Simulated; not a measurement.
# LaB6 (Pm-3m): cost and accuracy of phonon frequencies

Which level is worth its cost for the vibrations of LaB6 (Pm-3m)?

Program: an electronic-structure code. Level of theory: DFT PBEsol, scalar-relativistic, plane waves, PAW; PAW set soft_1, in the first sound run; inputs show where later runs differ. Results are calculated unless marked as measured.

Report form: the programs' logs are mostly left out.

### 1. The structure

Symmetry: Pm-3m, No. 221, cubic system. Conventional cell: a = 4.157 Å, b = 4.157 Å, c = 4.157 Å, α = 90.00°, β = 90.00°, γ = 90.00°. La has 24 B at 3.05 Å nearest. B has 6 B at 1.64 to 2.51 Å and 4 La at 3.05 Å nearest. Farther neighbours are not listed.

Structure file:

```cif
data_structure
_symmetry_space_group_name_H-M 'Pm-3m'
_symmetry_Int_Tables_number 221
_cell_length_a 4.1570
_cell_length_b 4.1570
_cell_length_c 4.1570
_cell_angle_alpha 90.000
_cell_angle_beta 90.000
_cell_angle_gamma 90.000
_cell_volume 71.84
loop_
_atom_site_label
_atom_site_type_symbol
_atom_site_symmetry_multiplicity
_atom_site_Wyckoff_symbol
_atom_site_fract_x
_atom_site_fract_y
_atom_site_fract_z
_atom_site_occupancy
La1 La 1 a 0.00000 0.00000 0.00000 1
B1 B 6 f 0.19750 0.50000 0.50000 1
```

### 2. Relaxation

The cell and atoms are relaxed, since residual forces and stress would shift the frequencies.

input.yaml reads:

```yaml
crystal:
  lattice:
    - [4.157, 0.0, 0.0]
    - [0.0, 4.157, 0.0]
    - [0.0, 0.0, 4.157]
  atoms:
    - { symbol: La, position: [0.0, 0.0, 0.0] }
    - { symbol: B, position: [0.1975, 0.5, 0.5] }
    - { symbol: B, position: [0.5, 0.1975, 0.5] }
    - { symbol: B, position: [0.8025, 0.5, 0.5] }
    - { symbol: B, position: [0.5, 0.8025, 0.5] }
    - { symbol: B, position: [0.5, 0.5, 0.1975] }
    - { symbol: B, position: [0.5, 0.5, 0.8025] }
kpoints:
  mp_grid: { grid: [8, 8, 8] }
hamiltonian:
  xc: pbesol
  pseudopotentials: { kind: paw, paw: { folder: soft_1 }, xc_functional: pbe }
scf:
  occupations: { method: gaussian, width: 0.1 }
output:
  forces: true
  stress: true
  eigenvalues: true
relax:
  adjacent_minimum: "off"
  f_tol: 0.005
  max_steps: 80
  cell: { stress_tol: 0.05 }
```

Started as:

```sh
dft run input.yaml --threads 4 --pin off --max-ram 16384MiB --backend cpu --events-out ev --progress --plain --runs-dir out
```

Wall time 7.7 s (4 threads of Arm Neoverse V1, shared host); peak memory 0.41 GiB; 28 s of CPU time.

Step by step:

| step | energy less that of the first step (eV) | largest force component (eV/Å) | pressure (GPa) | volume (Å³) |
| --- | --- | --- | --- | --- |
| 1 | 0.0000 | 0.6343 | -3.86 | 71.84 |
| 2 | -0.0261 | 0.3955 | -1.58 | 70.95 |
| 3 | -0.0357 | 0.0598 | -0.08 | 70.48 |
| 4 | -0.0359 | 0.0057 | 0.07 | 70.40 |
| 5 | -0.0359 | 0.0003 | 0.00 | 70.43 |
| 6* | -0.0347 | 0.0007 | -0.02 | 70.43 |

Relaxation steps marked * repeat the geometry before them on a plane-wave basis chosen anew for their cell, so energy and pressure can jump there.

Forces are held to the 48 operations that the run works with; a distortion that breaks them can't arise in this run.

| conventional cell, symmetrised | before | after | change |
| --- | --- | --- | --- |
| a (Å) | 4.157 | 4.130 | -0.7 % |
| b (Å) | 4.157 | 4.130 | -0.7 % |
| c (Å) | 4.157 | 4.130 | -0.7 % |
| volume (Å³/atom) | 10.26 | 10.06 | -2.0 % |

Final coordinates:

```cif
data_structure
_symmetry_space_group_name_H-M 'P 1'
_symmetry_Int_Tables_number 1
_cell_length_a 4.1296
_cell_length_b 4.1296
_cell_length_c 4.1296
_cell_angle_alpha 90.000
_cell_angle_beta 90.000
_cell_angle_gamma 90.000
_cell_volume 70.43
loop_
_atom_site_label
_atom_site_type_symbol
_atom_site_fract_x
_atom_site_fract_y
_atom_site_fract_z
_atom_site_occupancy
La1 La 0.00000 0.00000 0.00000 1
B2 B 0.19967 0.50000 0.50000 1
B3 B 0.50000 0.19967 0.50000 1
B4 B 0.80033 0.50000 0.50000 1
B5 B 0.50000 0.80033 0.50000 1
B6 B 0.50000 0.50000 0.19967 1
B7 B 0.50000 0.50000 0.80033 1
```

Numbers from this step:

| Property | Result |
| --- | --- |
| pressure | -0.02193 GPa |
| volume per atom | 10.06 Å³ |
| gap on the k-mesh | 0 eV |

In this step the volume went from 10.26 to 10.06 Å³/atom.

### 3. Tight relaxation

Phonons need a cell at rest on their own settings, so the relaxation is repeated with tight tolerances on forces and stress on the k mesh and occupations of the first response run.

input.yaml, the sections that differ from step 2:

```yaml
crystal:
  lattice:
    - [4.1296350443, 0.0, 0.0]
    - [0.0, 4.1296350443, 0.0]
    - [0.0, 0.0, 4.1296350443]
  atoms:
    - { symbol: La, position: [0.0, 0.0, 0.0] }
    - { symbol: B, position: [0.1996654871, 0.5, 0.5] }
    - { symbol: B, position: [0.5, 0.1996654871, 0.5] }
    - { symbol: B, position: [0.8003345129, 0.5, 0.5] }
    - { symbol: B, position: [0.5, 0.8003345129, 0.5] }
    - { symbol: B, position: [0.5, 0.5, 0.1996654871] }
    - { symbol: B, position: [0.5, 0.5, 0.8003345129] }
scf:
  occupations: { method: methfessel_paxton, width: 0.2 }
relax:
  adjacent_minimum: "off"
  f_tol: 0.001
  max_steps: 60
  cell: { stress_tol: 0.01 }
# kpoints, hamiltonian, output: as in step 2
```

Run time: 4 s. Hardware: 4 threads; peak memory 0.41 GiB.

Little changed from the start: no atom moved by 0.005 Å and no cell edge by 0.1 %.

This step gave:

| Quantity | Value |
| --- | --- |
| pressure | -0.003951 GPa |

The largest force component left is 0.92 meV/Å and the pressure is -0.004 GPa, within the tolerances set. The cell now holds 10.06 Å³/atom.

### 4. Phonons at this level, cutoff 420 eV, spin none

Phonons at the base level, against which the other rungs are read.

input.yaml, the sections that differ from step 3:

```yaml
crystal:
  lattice:
    - [4.129469764, 0.0, 0.0]
    - [0.0, 4.129469764, 0.0]
    - [0.0, 0.0, 4.129469764]
  atoms:
    - { symbol: La, position: [0.0, 0.0, 0.0] }
    - { symbol: B, position: [0.1996567883, 0.5, 0.5] }
    - { symbol: B, position: [0.5, 0.1996567883, 0.5] }
    - { symbol: B, position: [0.8003432117, 0.5, 0.5] }
    - { symbol: B, position: [0.5, 0.8003432117, 0.5] }
    - { symbol: B, position: [0.5, 0.5, 0.1996567883] }
    - { symbol: B, position: [0.5, 0.5, 0.8003432117] }
output:
  eigenvalues: true
phonons:
  method: dfpt
# kpoints, hamiltonian, scf: as in step 3
# relax: removed
```

Run time: 24 s. Hardware: 4 threads; peak memory 1.1 GiB; 91 s of CPU time.

Numbers from this step:

```
sum-rule residual before enforcement                    : 2.74e-5 eV/Å²
point group                                             : m-3m
highest optical mode at the zone centre (no LO-TO term) : 1286 cm⁻¹
lowest optical zone-centre mode                         : 186.8 cm⁻¹
```

Patterns of degenerate modes are one choice out of their space. The modes at Γ (shares of kinetic energy by element, %):

```
mode  frequency (cm⁻¹)  symmetry  La %  B %
   1               0.0  acoustic    68   32
   2               0.0  acoustic    68   32
   3               0.0  acoustic    68   32
   4             186.8       T1u    32   68
   5             186.8       T1u    32   68
   6             186.8       T1u    32   68
   7             518.5       T2u     0  100
   8             518.5       T2u     0  100
   9             518.5       T2u     0  100
  10             563.1       T1g     0  100
  11             563.1       T1g     0  100
  12             563.1       T1g     0  100
  13             705.6       T2g     0  100
  14             705.6       T2g     0  100
  15             705.6       T2g     0  100
  16             858.5       T1u     0  100
  17             858.5       T1u     0  100
  18             858.5       T1u     0  100
  19            1138.1        Eg     0  100
  20            1138.1        Eg     0  100
  21            1285.8       A1g     0  100
```

Displacements in mode 6 (186.8 cm⁻¹), the largest set to 1:
```
La1  0.00  0.45  0.05
B2   0.00 -0.95 -0.11
B3   0.00 -1.00 -0.11
B4   0.00 -0.95 -0.11
B5   0.00 -1.00 -0.11
B6   0.00 -0.95 -0.11
B7   0.00 -0.95 -0.11
```

Displacements in mode 17 (858.5 cm⁻¹), the largest set to 1:
```
La1  0.00  0.00  0.01
B2   0.00  0.09 -0.52
B3   0.00 -0.18 -0.52
B4   0.00  0.09 -0.52
B5   0.00 -0.18 -0.52
B6   0.00  0.09  1.00
B7   0.00  0.09  1.00
```

Acoustic zeros apart, the lowest mode solved is real, 187 cm⁻¹.

### 5. Relaxation at the next level, cutoff 420 eV, spin none

LDA is the simplest rung. It overbinds, so a smaller cell is to be expected. The cell is relaxed at this level first, starting from the base cell; the level goes from PBEsol, PAW; PAW set soft_1 to LDA, PAW; PAW set soft_1.

This step: DFT LDA, scalar-relativistic, plane waves, PAW; PAW set soft_1.

input.yaml: that of step 4 with these lines changed.

```diff
@@ -16,3 +16,3 @@
 hamiltonian:
-  xc: pbesol
+  xc: lda
   pseudopotentials: { kind: paw, paw: { folder: soft_1 }, xc_functional: pbe }
@@ -21,4 +21,9 @@
 output:
+  forces: true
+  stress: true
   eigenvalues: true
-phonons:
-  method: dfpt
+relax:
+  adjacent_minimum: "off"
+  f_tol: 0.001
+  max_steps: 60
+  cell: { stress_tol: 0.01 }
```

The job ended after 8.7 s (4 threads; peak memory 0.4 GiB; 32 s of CPU time).

Step by step:

```
step  energy less that of the first step (eV)  largest force component (eV/Å)  pressure (GPa)  volume (Å³)
   1                                   0.0000                          0.1516           -4.29        70.42
   2                                  -0.0207                          0.1656           -1.27        69.25
   3                                  -0.0238                          0.0573           -0.02        68.82
   4                                  -0.0239                          0.0069            0.02        68.81
   5                                  -0.0239                          0.0000            0.00        68.82
  6*                                  -0.0224                          0.0005           -0.03        68.82
   7                                  -0.0224                          0.0000            0.00        68.81
  8*                                  -0.0223                          0.0000            0.00        68.81
```

Relaxation steps marked * repeat the geometry before them on a plane-wave basis chosen anew for their cell, so energy and pressure can jump there.

Forces are held to the 48 operations that the run works with; a distortion that breaks them can't arise in this run.

```
conventional cell, symmetrised  before  after  change
                         a (Å)   4.129  4.098  -0.8 %
                         b (Å)   4.129  4.098  -0.8 %
                         c (Å)   4.129  4.098  -0.8 %
              volume (Å³/atom)   10.06   9.83  -2.3 %
```

The relaxed structure:

```cif
data_structure
_symmetry_space_group_name_H-M 'P 1'
_symmetry_Int_Tables_number 1
_cell_length_a 4.0978
_cell_length_b 4.0978
_cell_length_c 4.0978
_cell_angle_alpha 90.000
_cell_angle_beta 90.000
_cell_angle_gamma 90.000
_cell_volume 68.81
loop_
_atom_site_label
_atom_site_type_symbol
_atom_site_fract_x
_atom_site_fract_y
_atom_site_fract_z
_atom_site_occupancy
La1 La 0.00000 0.00000 0.00000 1
B2 B 0.19991 0.50000 0.50000 1
B3 B 0.50000 0.19991 0.50000 1
B4 B 0.80009 0.50000 0.50000 1
B5 B 0.50000 0.80009 0.50000 1
B6 B 0.50000 0.50000 0.19991 1
B7 B 0.50000 0.50000 0.80009 1
```

Numbers from this step:

- pressure: -6.78e-4 GPa
- volume per atom: 9.830 Å³

The volume is 9.83 Å³/atom, -2.3 % against the base level.

### 6. Phonons at this level, cutoff 420 eV, spin none (run 2)

Phonons at this level's own cell.

input.yaml, the sections that differ from step 5:

```yaml
crystal:
  lattice:
    - [4.0978318986, 0.0, 0.0]
    - [0.0, 4.0978318986, 0.0]
    - [0.0, 0.0, 4.0978318986]
  atoms:
    - { symbol: La, position: [0.0, 0.0, 0.0] }
    - { symbol: B, position: [0.1999138613, 0.5, 0.5] }
    - { symbol: B, position: [0.5, 0.1999138613, 0.5] }
    - { symbol: B, position: [0.8000861387, 0.5, 0.5] }
    - { symbol: B, position: [0.5, 0.8000861387, 0.5] }
    - { symbol: B, position: [0.5, 0.5, 0.1999138613] }
    - { symbol: B, position: [0.5, 0.5, 0.8000861387] }
output:
  eigenvalues: true
phonons:
  method: dfpt
# kpoints, hamiltonian, scf: as in step 5
# relax: removed
```

It took 24 s on 4 threads; peak memory 1 GiB; 88 s of CPU time.

The highest optical mode at the zone centre (no LO-TO term) is 1304.2 cm⁻¹, +18.5 cm⁻¹ against the base run, at a volume -2.3 % from the base. Acoustic zeros apart, the lowest mode solved is real, 194 cm⁻¹.

### 7. Relaxation at the next level, cutoff 420 eV, spin none (run 2)

PBE is the common GGA; it tends to give cells a little large. The cell is relaxed at this level first, starting from the base cell; the level goes from PBEsol, PAW; PAW set soft_1 to PBE, PAW; PAW set soft_1.

This step: DFT PBE, scalar-relativistic, plane waves, PAW; PAW set soft_1.

input.yaml reads:

```yaml
crystal:
  lattice:
    - [4.129469764, 0.0, 0.0]
    - [0.0, 4.129469764, 0.0]
    - [0.0, 0.0, 4.129469764]
  atoms:
    - { symbol: La, position: [0.0, 0.0, 0.0] }
    - { symbol: B, position: [0.1996567883, 0.5, 0.5] }
    - { symbol: B, position: [0.5, 0.1996567883, 0.5] }
    - { symbol: B, position: [0.8003432117, 0.5, 0.5] }
    - { symbol: B, position: [0.5, 0.8003432117, 0.5] }
    - { symbol: B, position: [0.5, 0.5, 0.1996567883] }
    - { symbol: B, position: [0.5, 0.5, 0.8003432117] }
kpoints:
  mp_grid: { grid: [8, 8, 8] }
hamiltonian:
  xc: pbe
  pseudopotentials: { kind: paw, paw: { folder: soft_1 } }
scf:
  occupations: { method: methfessel_paxton, width: 0.2 }
output:
  forces: true
  stress: true
  eigenvalues: true
  write_density: true
  write_potential: true
  elf: true
  volumetric_format: npy
relax:
  adjacent_minimum: "off"
  f_tol: 0.001
  max_steps: 60
  cell: { stress_tol: 0.01 }
```

The job ended after 9.4 s (4 threads; peak memory 0.42 GiB; 35 s of CPU time).

Step by step:

| step | energy less that of the first step (eV) | largest force component (eV/Å) | pressure (GPa) | volume (Å³) |
| --- | --- | --- | --- | --- |
| 1 | 0.0000 | 0.0225 | 3.26 | 70.42 |
| 2 | -0.0107 | 0.0744 | 0.86 | 71.37 |
| 3 | -0.0114 | 0.0379 | 0.08 | 71.67 |
| 4 | -0.0114 | 0.0102 | -0.01 | 71.70 |
| 5 | -0.0115 | 0.0002 | 0.00 | 71.69 |
| 6* | -0.0129 | 0.0007 | 0.03 | 71.69 |
| 7 | -0.0128 | 0.0000 | 0.00 | 71.70 |
| 8* | -0.0128 | 0.0000 | 0.00 | 71.70 |

Relaxation steps marked * repeat the geometry before them on a plane-wave basis chosen anew for their cell, so energy and pressure can jump there.

The run keeps the 48 symmetry operations that it works with, so distortions that break them were not tested.

| conventional cell, symmetrised | before | after | change |
| --- | --- | --- | --- |
| a (Å) | 4.129 | 4.154 | +0.6 % |
| b (Å) | 4.129 | 4.154 | +0.6 % |
| c (Å) | 4.129 | 4.154 | +0.6 % |
| volume (Å³/atom) | 10.06 | 10.24 | +1.8 % |

The volume is 10.24 Å³/atom, +1.8 % against the base level.

The cell grew by 1.8 % in volume.

### 8. Phonons at this level, cutoff 420 eV, spin none (run 3)

input.yaml, the sections that differ from step 7:

```yaml
crystal:
  lattice:
    - [4.154415209, 0.0, 0.0]
    - [0.0, 4.154415209, 0.0]
    - [0.0, 0.0, 4.154415209]
  atoms:
    - { symbol: La, position: [0.0, 0.0, 0.0] }
    - { symbol: B, position: [0.1998185039, 0.5, 0.5] }
    - { symbol: B, position: [0.5, 0.1998185039, 0.5] }
    - { symbol: B, position: [0.8001814961, 0.5, 0.5] }
    - { symbol: B, position: [0.5, 0.8001814961, 0.5] }
    - { symbol: B, position: [0.5, 0.5, 0.1998185039] }
    - { symbol: B, position: [0.5, 0.5, 0.8001814961] }
output:
  eigenvalues: true
phonons:
  method: dfpt
# kpoints, hamiltonian, scf: as in step 7
# relax: removed
```

Elapsed: 24 s, on 4 threads; peak memory 1.1 GiB; 91 s of CPU time.

Patterns of degenerate modes are one choice out of their space. The modes at Γ (shares of kinetic energy by element, %):

```
mode  frequency (cm⁻¹)  symmetry  La %  B %
   1               0.0  acoustic    68   32
   2               0.0  acoustic    68   32
   3               0.0  acoustic    68   32
   4             181.9       T1u    32   68
   5             181.9       T1u    32   68
   6             181.9       T1u    32   68
   7             504.4       T2u     0  100
   8             504.4       T2u     0  100
   9             504.4       T2u     0  100
  10             569.6       T1g     0  100
  11             569.6       T1g     0  100
  12             569.6       T1g     0  100
  13             688.4       T2g     0  100
  14             688.4       T2g     0  100
  15             688.4       T2g     0  100
  16             843.5       T1u     0  100
  17             843.5       T1u     0  100
  18             843.5       T1u     0  100
  19            1109.1        Eg     0  100
  20            1109.1        Eg     0  100
  21            1251.0       A1g     0  100
```

The highest optical mode at the zone centre (no LO-TO term) is 1251.0 cm⁻¹, -34.8 cm⁻¹ against the base run, at a volume +1.8 % from the base. Acoustic zeros apart, the lowest mode solved is real, 182 cm⁻¹.

### 9. Relaxation at the next level, cutoff 420 eV, spin none (run 3)

PBE is the common GGA; it tends to give cells a little large. A dispersion correction is added, which pulls weakly bound parts together and so changes the cell and the soft modes. The cell is relaxed at this level first, starting from the base cell; the level goes from PBEsol, PAW; PAW set soft_1 to PBE+D3(BJ), PAW; PAW set soft_1. More than one thing changes, so a shift can't be laid on one alone.

This step: DFT PBE+D3(BJ), scalar-relativistic, plane waves, PAW; PAW set soft_1.

input.yaml reads:

```yaml
crystal:
  lattice:
    - [4.129469764, 0.0, 0.0]
    - [0.0, 4.129469764, 0.0]
    - [0.0, 0.0, 4.129469764]
  atoms:
    - { symbol: La, position: [0.0, 0.0, 0.0] }
    - { symbol: B, position: [0.1996567883, 0.5, 0.5] }
    - { symbol: B, position: [0.5, 0.1996567883, 0.5] }
    - { symbol: B, position: [0.8003432117, 0.5, 0.5] }
    - { symbol: B, position: [0.5, 0.8003432117, 0.5] }
    - { symbol: B, position: [0.5, 0.5, 0.1996567883] }
    - { symbol: B, position: [0.5, 0.5, 0.8003432117] }
kpoints:
  mp_grid: { grid: [8, 8, 8] }
hamiltonian:
  xc: pbe
  dispersion: d3bj
  pseudopotentials: { kind: paw, paw: { folder: soft_1 } }
scf:
  occupations: { method: methfessel_paxton, width: 0.2 }
output:
  forces: true
  stress: true
  eigenvalues: true
relax:
  adjacent_minimum: "off"
  f_tol: 0.001
  max_steps: 60
  cell: { stress_tol: 0.01 }
```

Wall time 6.8 s (4 threads); peak memory 0.41 GiB.

The steps of the relaxation:

```
step  energy less that of the first step (eV)  largest force component (eV/Å)  pressure (GPa)  volume (Å³)
   1                                   0.0000                          0.0252           -0.85        70.42
   2                                  -0.0012                          0.0050           -0.20        70.16
   3                                  -0.0013                          0.0055           -0.01        70.08
   4                                  -0.0013                          0.0011            0.00        70.08
   5                                  -0.0013                          0.0000            0.00        70.08
  6*                                  -0.0009                          0.0001           -0.01        70.08
```

Relaxation steps marked * repeat the geometry before them on a plane-wave basis chosen anew for their cell, so energy and pressure can jump there.

Forces are held to the 48 operations that the run works with; a distortion that breaks them can't arise in this run.

```csv
"conventional cell, symmetrised",before,after,change
a (Å),4.129,4.123,-0.2 %
b (Å),4.129,4.123,-0.2 %
c (Å),4.129,4.123,-0.2 %
volume (Å³/atom),10.06,10.01,-0.5 %
```

The volume is 10.01 Å³/atom, -0.5 % against the base level.

(Part 1 of 2 ends here.)

[Logs are printed without paths, hosts, clocks, repeated set-up lines and the standing remarks that a program may print on its own settings, such as how far it seeks lower states.]

[Hosts, paths, dates, database ids (printed as entryN), source tags and the programs' standing remarks are cut or masked in the printed files.]
